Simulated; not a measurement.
# Calculated records

```cif
data_rh
_symmetry_space_group_name_H-M 'P 1'
_symmetry_Int_Tables_number 1
_cell_length_a 2.6840
_cell_length_b 3.7957
_cell_length_c 26.2849
_cell_angle_alpha 90.000
_cell_angle_beta 90.000
_cell_angle_gamma 135.000
_cell_volume 189.35
loop_
_atom_site_label
_atom_site_type_symbol
_atom_site_fract_x
_atom_site_fract_y
_atom_site_fract_z
_atom_site_occupancy
Rh1 Rh 0.00000 0.00000 0.74837 1
Rh2 Rh 0.00000 0.50000 0.67987 1
Rh3 Rh 0.00000 0.00000 0.60786 1
Rh4 Rh 0.00000 0.50000 0.53610 1
Rh5 Rh 0.00000 0.00000 0.46390 1
Rh6 Rh 0.00000 0.50000 0.39214 1
Rh7 Rh 0.00000 0.00000 0.32013 1
Rh8 Rh 0.00000 0.50000 0.25163 1
_calc_subject 'Angle-resolved view of the (100) face of fcc Rh (8-atom slab)'
_calc_method 'DFT, PBEsol, plane-wave PAW, default files, scalar-relativistic (and 1 further level or step)'
_calc_program 'unnamed code'
_calc_settings_of_one_run 'cutoff 420 eV, 20×20×1 k-mesh, Fermi-Dirac occupations, smearing width 0.05 eV, photon energies (21.2, 60, 1486.7, 5950) eV, gaussian fwhm 0.1 eV, lorentzian fwhm at zero 0.05 eV, lorentzian slope 0.08 eV per eV, sample temperature 20 K, light unpolarised, analyser angle 54.7 deg from the beam (unpolarised) or the polarisation (linear), emission gaussian fwhm 0.8 eV, emission angle 45 deg from the normal, DOS method Gaussian, spectral half width 0.15 eV, supercell matrix ([1, 0, 0], [0, 1, 0], [0, 0, 1]), paw'
_calc_cost '3 runs, 2.4 min in all on 4 threads of Arm Neoverse V2, shared host (the runs of this entry)'
_calc_notes 'The program’s warnings: bands taken in, gradients without spin orbit and xc potential rough in thin density.'
_calc_work_function '5.23 eV'
_calc_rh_4d_centre_of_the_filled_part_above_minus_10_ev_from_the_plotted_curve_middle '-3.10 eV'
_calc_rh_4d_centre_of_the_filled_part_above_minus_10_ev_from_the_plotted_curve_layer_1 '-2.39 eV'
_calc_rh_4d_centre_of_the_filled_part_above_minus_10_ev_from_the_plotted_curve_layer_3 '-3.12 eV'
```

[Logs are printed without paths, hosts, clocks, repeated set-up lines and the standing remarks that a program may print on its own settings, such as how far it seeks lower states.]

[Hosts, paths, dates, database ids (printed as entryN), source tags and the programs' standing remarks are cut or masked in the printed files.]

[Maps of the electrostatic potential energy from the program leave out the sawtooth potential of an applied field or a dipole correction, so their vacuum need not be flat; work functions include it.]
